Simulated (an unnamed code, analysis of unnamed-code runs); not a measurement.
**TaAlO4 (C2/m): the host for defect calculations**

Aim: the runs on the perfect crystal TaAlO4 (C2/m) that a defect calculation needs first.

Calculated with the unnamed code; plane-wave PAW DFT, LDA; single point of the host's primitive cell on a dense mesh, in the first sound run; inputs show where later runs differ.

## Step 1: Starting point

The structure is monoclinic, space group C2/m (No. 12). Conventional cell: a = 12.052 Å, b = 3.750 Å, c = 6.403 Å, α = 90.00°, β = 107.73°, γ = 90.00°. Ta has 6 O at 1.80 to 2.24 Å nearest. Nearest to Al lie 6 O at 1.80 to 1.96 Å. O has 1 Al at 1.94 Å and 2 Ta at 1.95 Å nearest. O has 1 Al at 1.83 Å and 2 Ta at 1.88 to 2.24 Å nearest. Nearest to O lie 1 Ta at 1.80 Å and 1 Al at 1.80 Å. O has 3 Al at 1.92 to 1.96 Å and 1 Ta at 2.14 Å nearest. Farther neighbours and most contacts between anions are not listed.

## Step 2: Primitive cell on a dense mesh

A dense mesh gives the host's converged energy, against which the supercell's sampling is tested.

Contents of dense/input.yaml:

```yaml
crystal:
  lattice:
    - [6.0258864312, -1.8749536626, 0.0010164962]
    - [6.0258864312, 1.8749536626, 0.0010164962]
    - [-1.9513891094, 0.0, 6.0985647023]
  atoms:
    - { symbol: Ta, position: [0.1059371375, 0.1059371375, 0.2319801853] }
    - { symbol: Ta, position: [0.8940628625, 0.8940628625, 0.7680198147] }
    - { symbol: Al, position: [0.2008245146, 0.2008245146, 0.8209690478] }
    - { symbol: Al, position: [0.7991754854, 0.7991754854, 0.1790309522] }
    - { symbol: O, position: [0.6420509559, 0.6420509559, 0.2019629003] }
    - { symbol: O, position: [0.3579490441, 0.3579490441, 0.7980370997] }
    - { symbol: O, position: [0.0578199708, 0.0578199708, 0.8660203206] }
    - { symbol: O, position: [0.9421800292, 0.9421800292, 0.1339796794] }
    - { symbol: O, position: [0.8586415088, 0.8586415088, 0.4736912788] }
    - { symbol: O, position: [0.1413584912, 0.1413584912, 0.5263087212] }
    - { symbol: O, position: [0.737372956, 0.737372956, 0.8578353783] }
    - { symbol: O, position: [0.262627044, 0.262627044, 0.1421646217] }
basis:
  ecutwfc: 420
  xc_grid: 2
hamiltonian:
  xc: lda
kpoints:
  mp_grid: { grid: [8, 8, 5] }
scf:
  occupations: { method: fermi_dirac, width: 0.01 }
  max_iter: 80
```

Started as:

```sh
$ dft run input.yaml --threads 4 --pin off --max-ram 15073MiB --backend cpu --events-out ev --progress --plain --runs-dir out
```

Numbers of over 12 decimals in the logs are rounded to 6 here.

Output:

```text
Engine: dft, aarch64-unknown-linux-gnu
Pseudopotentials: kind: paw
Pseudopotential: Ta, paw, valence charge 13, recommended cutoff 420 eV (normal), Ta.paw
Pseudopotential: Al, paw, valence charge 3, recommended cutoff 420 eV (normal), Al.paw
Pseudopotential: O, paw, valence charge 6, recommended cutoff 420 eV (normal), O.paw
Functional definition: SPW92
  exchange = slater_x
  correlation = pw_c
Crystal: 12 atoms, lattice volume = 137.814 Å³
Basis set: ecut = 420 eV, 2713 PW (Γ), exchange–correlation on 90×90×90 points (8 copies of the dense FFT grid, shifted against one another)
Bands: 52, of which v1, the nominal top of the filled ones, is band 40 counted from 1 (39 counted from 0)
Symmetry: 4 space group operations
Space group: C2/m (ITA 12), of the structure as read, at distance tolerance 5.2e-5 Å
k-points: 93 of 320
Non-local potential: Ta, projectors of the file, l = 0: 3, l = 1: 2, l = 2: 2, l = 3: 1
Non-local potential: Al, projectors of the file, l = 0: 2, l = 1: 2, l = 2: 1
Non-local potential: O, projectors of the file, l = 0: 2, l = 1: 2, l = 2: 1
PAW form: soft (Blöchl's): semilocal exchange-correlation on the pseudo side does not see the compensation charge
PAW frozen core: Ta, regenerated for the run's functional, and the local potential with it (the file was generated under x = pbe(κ = 0.804, μ = 0.219515), c = pbe(β = 0.066725))
PAW frozen core: Al, regenerated for the run's functional, and the local potential with it (the file was generated under x = pbe(κ = 0.804, μ = 0.219515), c = pbe(β = 0.066725))
PAW frozen core: O, regenerated for the run's functional, and the local potential with it (the file was generated under x = pbe(κ = 0.804, μ = 0.219515), c = pbe(β = 0.066725))
PAW one-centre angular grid: Ta, 590 points (default); XC on 64 Gauss nodes
PAW one-centre angular grid: Al, 110 points (default); XC on 64 Gauss nodes
PAW one-centre angular grid: O, 110 points (default); XC on 64 Gauss nodes
Initial density: superposition of atomic densities (neutral atoms: chi_scale 0, normalization atom), corrected by the library's trained network
Initial wavefunctions: pseudopotential atomic-orbital guess
Functional: x = slater, c = lda
SCF iter   1: F=—  HF=-24849.266288 eV  |F-HF|=—  |Δ(HF+E_count)|=         —  Δρ=1.86e-2  dr2=4.57e-1  ethr=1.77e-3  ⟨swp⟩=6.4  Hψ=20134  notcnv=0  defer=89
preconditioner: auto → Resta (q_TF=auto, 2.492 Å⁻¹)  ε∞=4.7  [insulator: Δε(μ)=3.872 eV  Ē_g=13.076 eV  σ=0.010 eV  W_gap=1.00  n_scr=36 (ndim 8)  ℏωp=25.3 eV  f_vac=0.096  D(μ)=0.00/eV (n_scr^D=0)  ε∞_Penn≈4.7]
SCF iter   2: F=—  HF=-24849.161859 eV  |F-HF|=—  |Δ(HF+E_count)|=   1.04e-1  Δρ=5.85e-3  dr2=2.75e-2  ethr=5.71e-4  ⟨swp⟩=2.0  Hψ=8318  notcnv=0  defer=535
SCF iter   3: F=—  HF=-24849.155857 eV  |F-HF|=—  |Δ(HF+E_count)|=   6.00e-3  Δρ=2.29e-3  dr2=4.37e-3  ethr=3.44e-5  ⟨swp⟩=2.2  Hψ=7283  notcnv=0  defer=70
automatic band count: iteration 3 solves 47 bands in place of 52: the levels show a gap, and the empty bands left out lie too high to hold charge; the band table lists the bands solved (type scf.n_extra_bands for more)
SCF iter   4: F=—  HF=-24849.154942 eV  |F-HF|=—  |Δ(HF+E_count)|=   9.15e-4  Δρ=1.11e-3  dr2=1.45e-3  ethr=5.46e-6  ⟨swp⟩=2.0  Hψ=7235  notcnv=0  defer=70
SCF iter   5: F=—  HF=-24849.154624 eV  |F-HF|=—  |Δ(HF+E_count)|=   3.18e-4  Δρ=1.88e-4  dr2=5.12e-5  ethr=1.81e-6  ⟨swp⟩=2.0  Hψ=7125  notcnv=0  defer=70
SCF iter   6: F=—  HF=-24849.154597 eV  |F-HF|=—  |Δ(HF+E_count)|=   2.69e-5  Δρ=1.38e-4  dr2=2.35e-5  ethr=6.40e-8  ⟨swp⟩=2.0  Hψ=7228  notcnv=0  defer=70
SCF iter   7: F=—  HF=-24849.154594 eV  |F-HF|=—  |Δ(HF+E_count)|=   3.40e-6  Δρ=3.24e-5  dr2=2.28e-6  ethr=2.94e-8  ⟨swp⟩=2.0  Hψ=6927  notcnv=0  defer=70
SCF iter   8: F=—  HF=-24849.154594 eV  |F-HF|=—  |Δ(HF+E_count)|=   3.72e-7  Δρ=1.31e-5  dr2=3.10e-7  ethr=2.86e-9  ⟨swp⟩=2.0  Hψ=6499  notcnv=0  defer=70
SCF iter   9: F=-24849.154594 eV  HF=-24849.154594 eV  |F-HF|=2.32e-8  |Δ(HF+E_count)|=   6.17e-8  Δρ=7.13e-6  dr2=7.12e-8  ethr=1.72e-10  ⟨swp⟩=3.0  Hψ=9519  notcnv=0
SCF 1 converged in 9 iterations: F = -24849.154594 eV  dr2 = 7.12e-8
  greatest PAW one-centre occupation: 1.000 electrons in one spin orbital (limit 2), on the Ta atom at site 1 (counted from 0), in its partial waves of l = 0
SCF converged after 9 iterations
Free energy (F): -24849.154594 eV
Harris-Foulkes:  -24849.154594 eV  (|F-HF|=2.32e-8)
Internal energy: -24849.154594 eV  (E = F + TS)
E sigma→0 (E₀):  -24849.154594 eV
Fermi energy:    8.711480 eV
--- Per-component energies (eV) ---
  E_band       = -527.290097
  E_kinetic    = 2189.260408
  E_local      = -5461.874174  (includes V_loc(G=0)·N_el)
  E_nonlocal   = 461.767951
  E_hartree    = 2021.725516
  E_xc         = -1094.629214
  E_vxc        = -1215.557064  (∫ρ·V_xc dr)
  E_paw        = -18366.507422  (= ΣΔE_a)
  E_vpaw       = -544.361340  (= ΣTr[D̂ρ^β])
  E_aug_tail   = 0.020589  (compensation charges beyond the density's cutoff)
  E_ewald      = -4600.322859
  E_core_change = 1.404611  (= ΣΔE_core)
  E_smearing   = -0.000000  (= −TS)
  E_closure    = 0.000000  (closes the sum)
  Σ components = -24849.154594   (vs F -24849.154594, Δ=0.00e0)
```

Run time: 7.7 s. Hardware: 4 threads of Arm Neoverse V1, shared host; peak memory 0.77 GiB; 30 s of CPU time.

## Step 3: Self-consistent run

This step: plane-wave PAW DFT, LDA; single point of the defect-free supercell, a test of its k-points (unnamed code).

System of this step: TaAlO4 (C2/m). The cell holds 144 atoms: 24 Ta, 24 Al and 96 O. Its edges and angles: a = 11.250 Å, b = 12.622 Å, c = 12.806 Å, α = 106.9°, β = 90.0°, γ = 107.3°.

Contents of pristine.sampling/input.yaml:

```yaml
crystal:
  lattice:
    - [0.0, -11.2497219756, 0.0]
    - [-12.0517728624, 3.7499073252, -0.0020329923]
    - [3.9027782187, 0.0, -12.1971294045]
  atoms:
    - { symbol: Ta, position: [0.2980209542, 0.3940628625, 0.3840099074] }
    - { symbol: Ta, position: [0.0353123792, 0.1059371375, 0.1159900926] }
    - { symbol: Al, position: [0.2663918285, 0.2991754854, 0.0895154761] }
    - { symbol: Al, position: [0.0669415049, 0.2008245146, 0.4104845239] }
    - { symbol: O, position: [0.119316348, 0.357949044, 0.3990185498] }
    - { symbol: O, position: [0.2140169853, 0.142050956, 0.1009814502] }
    - { symbol: O, position: [0.3140600097, 0.4421800292, 0.0669898397] }
    - { symbol: O, position: [0.0192733236, 0.0578199708, 0.4330101603] }
    - { symbol: O, position: [0.0471194971, 0.1413584912, 0.2631543606] }
    - { symbol: O, position: [0.2862138363, 0.3586415088, 0.2368456394] }
    - { symbol: O, position: [0.087542348, 0.262627044, 0.0710823108] }
    - { symbol: O, position: [0.2457909853, 0.237372956, 0.4289176892] }
    - { symbol: Ta, position: [0.2980209542, 0.3940628625, 0.8840099074] }
    - { symbol: Ta, position: [0.0353123792, 0.1059371375, 0.6159900926] }
    - { symbol: Al, position: [0.2663918285, 0.2991754854, 0.5895154761] }
    - { symbol: Al, position: [0.0669415049, 0.2008245146, 0.9104845239] }
    - { symbol: O, position: [0.119316348, 0.357949044, 0.8990185498] }
    - { symbol: O, position: [0.2140169853, 0.142050956, 0.6009814502] }
    - { symbol: O, position: [0.3140600097, 0.4421800292, 0.5669898397] }
    - { symbol: O, position: [0.0192733236, 0.0578199708, 0.9330101603] }
    - { symbol: O, position: [0.0471194971, 0.1413584912, 0.7631543606] }
    - { symbol: O, position: [0.2862138363, 0.3586415088, 0.7368456394] }
    - { symbol: O, position: [0.087542348, 0.262627044, 0.5710823109] }
    - { symbol: O, position: [0.2457909853, 0.237372956, 0.9289176892] }
    - { symbol: Ta, position: [0.2980209542, 0.8940628625, 0.3840099074] }
    - { symbol: Ta, position: [0.0353123792, 0.6059371375, 0.1159900926] }
    - { symbol: Al, position: [0.2663918285, 0.7991754853, 0.0895154761] }
    - { symbol: Al, position: [0.0669415049, 0.7008245147, 0.4104845239] }
    - { symbol: O, position: [0.119316348, 0.857949044, 0.3990185498] }
    - { symbol: O, position: [0.2140169853, 0.642050956, 0.1009814502] }
[... 108 atom lines left out ...]
    - { symbol: O, position: [0.9807266764, 0.9421800292, 0.5669898397] }
    - { symbol: O, position: [0.6859399903, 0.5578199708, 0.9330101603] }
    - { symbol: O, position: [0.7137861637, 0.6413584912, 0.7631543606] }
    - { symbol: O, position: [0.9528805029, 0.8586415088, 0.7368456394] }
    - { symbol: O, position: [0.7542090147, 0.762627044, 0.5710823109] }
    - { symbol: O, position: [0.912457652, 0.737372956, 0.9289176892] }
basis:
  ecutwfc: 420
  xc_grid: 2
hamiltonian:
  xc: lda
kpoints:
  mp_grid: { grid: [1, 1, 1] }
scf:
  occupations: { method: fermi_dirac, width: 0.01 }
  max_iter: 80
```

Output:

```text
[...]
Crystal: 144 atoms, lattice volume = 1653.765 Å³
Basis set: ecut = 420 eV, 32329 PW (Γ), exchange–correlation on 160×180×180 points (8 copies of the dense FFT grid, shifted against one another)
Bands: 624, of which v1, the nominal top of the filled ones, is band 480 counted from 1 (479 counted from 0)
Symmetry: 24 space group operations
[...]
k-points: 1
[...]
SCF iter   1: F=—  HF=-298191.317473 eV  |F-HF|=—  |Δ(HF+E_count)|=         —  Δρ=1.87e-2  dr2=5.55e0  ethr=1.77e-3  ⟨swp⟩=7.0  Hψ=2646  notcnv=0  defer=6
[...]
SCF iter  10: F=-298189.959112 eV  HF=-298189.959112 eV  |F-HF|=2.11e-8  |Δ(HF+E_count)|=   4.17e-8  Δρ=2.73e-6  dr2=1.30e-7  ethr=1.04e-10  ⟨swp⟩=3.0  Hψ=1121  notcnv=0
SCF 1 converged in 10 iterations: F = -298189.959112 eV  dr2 = 1.30e-7
[...]
SCF converged after 10 iterations
Free energy (F): -298189.959112 eV
[...]
Internal energy: -298189.959112 eV  (E = F + TS)
E sigma→0 (E₀):  -298189.959112 eV
Fermi energy:    8.682607 eV
[...]
```

It took 30 s on 4 threads; peak memory 2.5 GiB.

This step gave:

```
energy over dense mesh : -7.22e-4 eV/atom
```

(Part 1 of 3 ends here.)

[Logs are printed without paths, hosts, clocks, repeated set-up lines and the standing remarks that a program may print on its own settings, such as how far it seeks lower states.]

[Hosts, paths, dates, database ids (printed as entryN), source tags and the programs' standing remarks are cut or masked in the printed files.]

[Runs of the host that timed out are not shown.]

[For some hosts the program warned that the k-mesh of the response run may be too coarse for force constants and the static dielectric constant; such warnings are not always shown.]
